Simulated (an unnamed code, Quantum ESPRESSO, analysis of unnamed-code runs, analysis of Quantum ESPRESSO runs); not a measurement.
# Local vibrational mode of the U centre (hydride ion on a halide site) in KCl (PBE) (Quantum ESPRESSO), part 2 of 2

Subject: U centre (hydride ion on a halide site) in KCl. Wanted: its local vibrational mode, in one set-up (PBE, PseudoDojo 0.4.1 SR PBE standard, 32-site cell, PBE lattice, k: 2x2x2 shifted, start relaxed with the unnamed code). The model is a cell of 32 host atoms with 1 Cl taken out and 1 H put in. The frequencies come from force constants among the defect atom and its neighbours, with the masses of the isotopes named. Other potentials or another program check that the number doesn't hang on one set of files.

Quantum ESPRESSO 7.5; PBE, PseudoDojo 0.4.1 SR PBE standard, 32-site cell, PBE lattice, k: 2x2x2 shifted, start relaxed with the unnamed code.

So far: The structure; Relaxation, charge 0.

## (3) Atom K6 moved by 0.015 A along x

Force constants come from the forces after small displacements; symmetry gives the rest. One such run is shown.

This step: Quantum ESPRESSO plane-wave DFT, PBE, PseudoDojo 0.4.1 SR PBE standard potentials; single point of a defect supercell.

pw.in

```
&CONTROL
  calculation = 'scf'
  prefix = 'pwscf'
  outdir = './tmp'
  pseudo_dir = './pseudo'
  tprnfor = .true.
  disk_io = 'low'
/
&SYSTEM
  ibrav = 0
  nat = 32
  ntyp = 3
  ecutwfc = 74
  nbnd = 129
  occupations = 'smearing'
  smearing = 'fd'
  degauss = 0.00073499
/
&ELECTRONS
  conv_thr = 1d-10
  electron_maxstep = 100
  mixing_beta = 0.5
/
ATOMIC_SPECIES
K     39.0983 K.upf
Cl    35.4500 Cl.upf
H      1.0080 H.upf
CELL_PARAMETERS angstrom
  -6.3792169952    6.3792169952    6.3792169952
   6.3792169952   -6.3792169952    6.3792169952
   6.3792169952    6.3792169952   -6.3792169952
ATOMIC_POSITIONS crystal
K      0.0000000000    0.0000000000    0.0000000000
K      0.0000000000    0.2500000000    0.7500000000
[... 3 atom lines left out ...]
K      0.2576908437    0.2588665366    0.5011756929
K      0.2576908437    0.5000000000    0.2576908437
[... 2 atom lines left out ...]
K      0.5000000000    0.2576908437    0.2576908437
[... 1 atom line left out ...]
K      0.5000000000    0.7423091563    0.7423091563
[... 2 atom lines left out ...]
K      0.7423091563    0.5000000000    0.7423091563
K      0.7423091563    0.7423091563    0.5000000000
[... 6 atom lines left out ...]
Cl     0.2511400613    0.5000000000    0.7488599387
Cl     0.2511400613    0.7488599387    0.5000000000
[... 2 atom lines left out ...]
H      0.5000000000    0.5000000000    0.5000000000
Cl     0.5000000000    0.7488599387    0.2511400613
[... 1 atom line left out ...]
Cl     0.7488599387    0.2511400613    0.5000000000
Cl     0.7488599387    0.5000000000    0.2511400613
Cl     0.7488599387    0.7488599387   -0.0022801225
K_POINTS automatic
2 2 2 1 1 1
```

Command:

```
$ OMP_NUM_THREADS=1 pw.x -in pw.in > pw.out
```

Output:

```text
[banner, memory and clock lines left out]
          URL

     Message from routine setup:
     using ibrav=0 with symmetry is DISCOURAGED, use correct ibrav instead

     G-vector sticks info

     bravais-lattice index     =            0
     lattice parameter (alat)  =      20.8798  a.u.
     unit-cell volume          =    7007.4292 (a.u.)^3
     number of atoms/cell      =           32
     number of atomic types    =            3
     number of electrons       =       250.00
     number of Kohn-Sham states=          129
     kinetic-energy cutoff     =      74.0000  Ry
     charge density cutoff     =     296.0000  Ry
     scf convergence threshold =      1.0E-10
     mixing beta               =       0.5000
     number of iterations used =            8  plain     mixing
     Exchange-correlation= PBE
                           (   1   4   3   4   0   0   0)

     celldm(1)=  20.879826  celldm(2)=   0.000000  celldm(3)=   0.000000
     celldm(4)=   0.000000  celldm(5)=   0.000000  celldm(6)=   0.000000

     crystal axes: (cart. coord. in units of alat)
               a(1) = (  -0.577350   0.577350   0.577350 )
               a(2) = (   0.577350  -0.577350   0.577350 )
               a(3) = (   0.577350   0.577350  -0.577350 )

     reciprocal axes: (cart. coord. in units 2 pi/alat)
               b(1) = ( -0.000000  0.866025  0.866025 )
               b(2) = (  0.866025 -0.000000  0.866025 )
               b(3) = (  0.866025  0.866025  0.000000 )

     PseudoPot. # 1 for K  read from file:
     K.upf
     Pseudo is Norm-conserving + core correction, Zval =  9.0
     Generated using ONCVPSP code by D. R. Hamann
     Using radial grid of 2222 points,  6 beta functions with:
                l(1) =   0
                l(2) =   0
                l(3) =   1
                l(4) =   1
                l(5) =   2
                l(6) =   2

     PseudoPot. # 2 for Cl read from file:
     Cl.upf
     Pseudo is Norm-conserving + core correction, Zval =  7.0
     Generated using ONCVPSP code by D. R. Hamann
     Using radial grid of 1028 points,  6 beta functions with:
                l(1) =   0
                l(2) =   0
                l(3) =   1
                l(4) =   1
                l(5) =   2
                l(6) =   2

     PseudoPot. # 3 for H  read from file:
     H.upf
     Pseudo is Norm-conserving, Zval =  1.0
     Generated using ONCVPSP code by D. R. Hamann
     Using radial grid of 1166 points,  3 beta functions with:
                l(1) =   0
                l(2) =   0
                l(3) =   1

     atomic species   valence    mass     pseudopotential
     K                 9.00    39.09830     K ( 1.00)
     Cl                7.00    35.45000     Cl( 1.00)
     H                 1.00     1.00800     H ( 1.00)

      2 Sym. Ops. (no inversion) found ( 1 have fractional translation)

   Cartesian axes

     site n.     atom                  positions (alat units)
         1        K      tau(   1) = (   0.0000000   0.0000000   0.0000000  )
         2        K      tau(   2) = (   0.5773503   0.2886751  -0.2886751  )
         3        K      tau(   3) = (   0.5773503   0.0000000   0.0000000  )
         4        K      tau(   4) = (   0.5773503  -0.2886751   0.2886751  )
         5        K      tau(   5) = (   0.2886751   0.5773503  -0.2886751  )
         6        K      tau(   6) = (   0.2900327   0.2886751   0.0088806  )
         7        K      tau(   7) = (   0.2886751   0.0088806   0.2886751  )
         8        K      tau(   8) = (   0.2886751  -0.2886751   0.5773503  )
         9        K      tau(   9) = (   0.0000000   0.5773503   0.0000000  )
        10        K      tau(  10) = (   0.0088806   0.2886751   0.2886751  )
        11        K      tau(  11) = (   0.0000000   0.0000000   0.5773503  )
        12        K      tau(  12) = (   0.5684696   0.2886751   0.2886751  )
        13        K      tau(  13) = (  -0.2886751   0.5773503   0.2886751  )
        14        K      tau(  14) = (  -0.2886751   0.2886751   0.5773503  )
        15        K      tau(  15) = (   0.2886751   0.5684696   0.2886751  )
        16        K      tau(  16) = (   0.2886751   0.2886751   0.5684696  )
        17        Cl     tau(  17) = (   0.2886751   0.2886751  -0.2886751  )
        18        Cl     tau(  18) = (   0.2886751   0.0013164   0.0013164  )
        19        Cl     tau(  19) = (   0.2886751  -0.2886751   0.2886751  )
        20        Cl     tau(  20) = (   0.8660254  -0.0013164  -0.0013164  )
        21        Cl     tau(  21) = (   0.0013164   0.2886751   0.0013164  )
        22        Cl     tau(  22) = (   0.0013164   0.0013164   0.2886751  )
        23        Cl     tau(  23) = (   0.5760338   0.2886751   0.0013164  )
        24        Cl     tau(  24) = (   0.5760338   0.0013164   0.2886751  )
        25        Cl     tau(  25) = (  -0.2886751   0.2886751   0.2886751  )
        26        Cl     tau(  26) = (   0.2886751   0.5760338   0.0013164  )
        27        H      tau(  27) = (   0.2886751   0.2886751   0.2886751  )
        28        Cl     tau(  28) = (   0.2886751   0.0013164   0.5760338  )
        29        Cl     tau(  29) = (  -0.0013164   0.8660254  -0.0013164  )
        30        Cl     tau(  30) = (   0.0013164   0.5760338   0.2886751  )
[...]
Self-consistent Calculation

     iteration #  1     ecut=    74.00 Ry     beta= 0.50
     Davidson diagonalization with overlap
     ethr =  1.00E-02,  avg # of iterations =  2.0

     Threshold (ethr) on eigenvalues was too large:
     Diagonalizing with lowered threshold

     Davidson diagonalization with overlap
     ethr =  6.11E-04,  avg # of iterations =  2.0

     total energy              =   -1458.87733089 Ry
     estimated scf accuracy    <       1.37077016 Ry

     iteration #  2     ecut=    74.00 Ry     beta= 0.50
     Davidson diagonalization with overlap
     ethr =  5.48E-04,  avg # of iterations =  3.0

     total energy              =   -1459.22602217 Ry
     estimated scf accuracy    <       0.07212652 Ry

     iteration #  3     ecut=    74.00 Ry     beta= 0.50
     Davidson diagonalization with overlap
     ethr =  2.89E-05,  avg # of iterations = 10.2

     total energy              =   -1459.25216723 Ry
     estimated scf accuracy    <       0.01548773 Ry

     iteration #  4     ecut=    74.00 Ry     beta= 0.50
     Davidson diagonalization with overlap
     ethr =  6.20E-06,  avg # of iterations =  3.8

     total energy              =   -1459.25500503 Ry
     estimated scf accuracy    <       0.00151276 Ry

     iteration #  5     ecut=    74.00 Ry     beta= 0.50
     Davidson diagonalization with overlap
     ethr =  6.05E-07,  avg # of iterations =  4.5

     total energy              =   -1459.25539409 Ry
     estimated scf accuracy    <       0.00003385 Ry

     iteration #  6     ecut=    74.00 Ry     beta= 0.50
     Davidson diagonalization with overlap
     ethr =  1.35E-08,  avg # of iterations =  5.2

     total energy              =   -1459.25542948 Ry
     estimated scf accuracy    <       0.00001186 Ry

     iteration #  7     ecut=    74.00 Ry     beta= 0.50
     Davidson diagonalization with overlap
     ethr =  4.74E-09,  avg # of iterations =  3.0

     total energy              =   -1459.25543403 Ry
     estimated scf accuracy    <       0.00000068 Ry

     iteration #  8     ecut=    74.00 Ry     beta= 0.50
     Davidson diagonalization with overlap
     ethr =  2.70E-10,  avg # of iterations =  3.2

     total energy              =   -1459.25543434 Ry
     estimated scf accuracy    <       0.00000002 Ry

     iteration #  9     ecut=    74.00 Ry     beta= 0.50
     Davidson diagonalization with overlap
     ethr =  9.91E-12,  avg # of iterations =  6.0

     total energy              =   -1459.25543438 Ry
     estimated scf accuracy    <       0.00000001 Ry

     iteration # 10     ecut=    74.00 Ry     beta= 0.50
     Davidson diagonalization with overlap
     ethr =  4.32E-12,  avg # of iterations =  3.0

     total energy              =   -1459.25543439 Ry
     estimated scf accuracy    <          1.6E-10 Ry

     iteration # 11     ecut=    74.00 Ry     beta= 0.50
     Davidson diagonalization with overlap
     ethr =  1.00E-13,  avg # of iterations =  5.2

     End of self-consistent calculation

          k = 0.4330 0.4330 0.4330 ( 75460 PWs)   bands (ev):

   -26.8780 -26.8744 -26.8737 -26.8737 -26.8717 -26.8704 -26.8401 -26.8400
   -26.8359 -26.8356 -26.8285 -26.8271 -26.8264 -26.8254 -26.8247 -26.8233
   -11.7145 -11.7107 -11.7092 -11.7022 -11.6878 -11.6846 -11.6834 -11.6790
   -11.6771 -11.6748 -11.6707 -11.6673 -11.5671 -11.5670 -11.5669 -10.4199
   -10.3848 -10.3847 -10.3846 -10.3762 -10.3759 -10.3758 -10.3637 -10.3635
   -10.3612 -10.3608 -10.3607 -10.3578 -10.3577 -10.3574 -10.3521 -10.3407
   -10.3396 -10.3387 -10.3347 -10.3345 -10.3272 -10.3269 -10.3265 -10.3255
   -10.3251 -10.3245 -10.3222 -10.3078 -10.3076 -10.3058 -10.3052 -10.3048
   -10.2308 -10.2303 -10.2300 -10.2234 -10.2233 -10.2231 -10.2186 -10.2185
   -10.2160 -10.2155 -10.2152 -10.1966 -10.1927 -10.1924 -10.1920  -0.2833
[...]
7.0511

          k = 0.0000 0.0000 0.4330 ( 75249 PWs)   bands (ev):

[...]
7.2768

          k = 0.4330 0.0000 0.0000 ( 75249 PWs)   bands (ev):

[...]
7.2768

          k = 0.0000 0.4330 0.0000 ( 75249 PWs)   bands (ev):

[...]
-0.1718  -0.1219  -0.1216  -0.1200  -0.0777  -0.0761   0.0300   0.0443
     0.0901   0.0905   0.1137   0.1343   0.1468   0.1499   0.1518   0.1524
     0.1617   0.1653   0.1665   0.1704   0.1727   0.1803   0.1819   0.2399
     0.2505   0.2526   0.2607   0.2739   0.2783   0.2797   0.2906   0.2941
     0.3123   0.3129   0.4242   0.4252   2.2077   6.0202   6.9577   6.9603
     7.2766

     the Fermi energy is     3.0825 ev

!    total energy              =   -1459.25543439 Ry
     estimated scf accuracy    <          1.0E-11 Ry
     smearing contrib. (-TS)   =       0.00000000 Ry
     internal energy E=F+TS    =   -1459.25543439 Ry

     The total energy is F=E-TS. E is the sum of the following terms:
     one-electron contribution =    -505.37658293 Ry
     hartree contribution      =     327.22848755 Ry
     xc contribution           =    -341.31869945 Ry
     ewald contribution        =    -939.78863956 Ry

     convergence has been achieved in  11 iterations

     Forces acting on atoms (cartesian axes, Ry/au):

     atom    1 type  1   force =     0.00003406    0.00009533    0.00000264
     atom    2 type  1   force =     0.00003002    0.00000000   -0.00009140
     atom    3 type  1   force =     0.00003417   -0.00009623   -0.00000270
     atom    4 type  1   force =     0.00002994    0.00000000    0.00009052
     atom    5 type  1   force =    -0.00000938   -0.00000019    0.00000019
     atom    6 type  1   force =    -0.00105591   -0.00000000    0.00004053
     atom    7 type  1   force =    -0.00001811    0.00004049   -0.00000025
     atom    8 type  1   force =     0.00011303   -0.00000000    0.00000003
     atom    9 type  1   force =     0.00003406   -0.00009533    0.00000264
     atom   10 type  1   force =     0.00008463   -0.00000000   -0.00010644
[...]
atom   28 type  2   force =    -0.00003114   -0.00007522    0.00007513
     atom   29 type  2   force =     0.00007651   -0.00000000    0.00007334
     atom   30 type  2   force =    -0.00008534    0.00011720    0.00004194
     atom   31 type  2   force =    -0.00007371    0.00000000    0.00007686
     atom   32 type  2   force =     0.00006489    0.00003296   -0.00004195

     Total force =     0.001247     Total SCF correction =     0.000002
```

At this level the gap is 3.80 eV on the k-mesh of the self-consistent run, which can miss the band edges.

## (4) Local vibrational modes

Analysis of the runs above: force constants by central differences of Quantum ESPRESSO plane-wave DFT, PBE, PseudoDojo 0.4.1 SR PBE standard potentials forces among the atoms nearest to a defect, the others at rest.

The modes with the largest weight on the probed atoms (the light atom of a pair), for the masses of each isotope. Modes of the displaced atoms (local only where they lie over the host's phonons):

| isotopes | mode (cm⁻¹) | share of the defect atoms |
| --- | --- | --- |
| H | 431.1 | 0.99 |
| H | 431.1 | 0.99 |
| H | 431.1 | 0.99 |
| D | 306.5 | 0.979 |
| D | 306.5 | 0.979 |
| D | 306.5 | 0.979 |

## (5) Outcome

```json
{
 "distance from the defect atom to its nearest neighbour": "3.091 Å",
 "threefold local mode of H-": "431 cm⁻¹",
 "threefold local mode of D-": "306 cm⁻¹"
}
```

Threefold local mode of H-: computed 431 cm⁻¹, measured 502 cm⁻¹; 71 cm⁻¹ (14 %) below the measurement. Threefold local mode of D-: computed 306 cm⁻¹, measured 360 cm⁻¹; 54 cm⁻¹ (15 %) below the measurement. The ion's well is wide, so the mode is sensitive to the lattice constant, one possible source of the difference. Only the named neighbours move, so modes near the host's band are approximate.

[Logs are printed without paths, hosts, clocks, repeated set-up lines and the standing remarks that a program may print on its own settings, such as how far it seeks lower states.]

[Hosts, paths, dates, database ids (printed as entryN), source tags and the programs' standing remarks are cut or masked in the printed files.]

[For some hosts the program warned that the k-mesh of the response run may be too coarse for force constants and the static dielectric constant; such warnings are not shown here.]
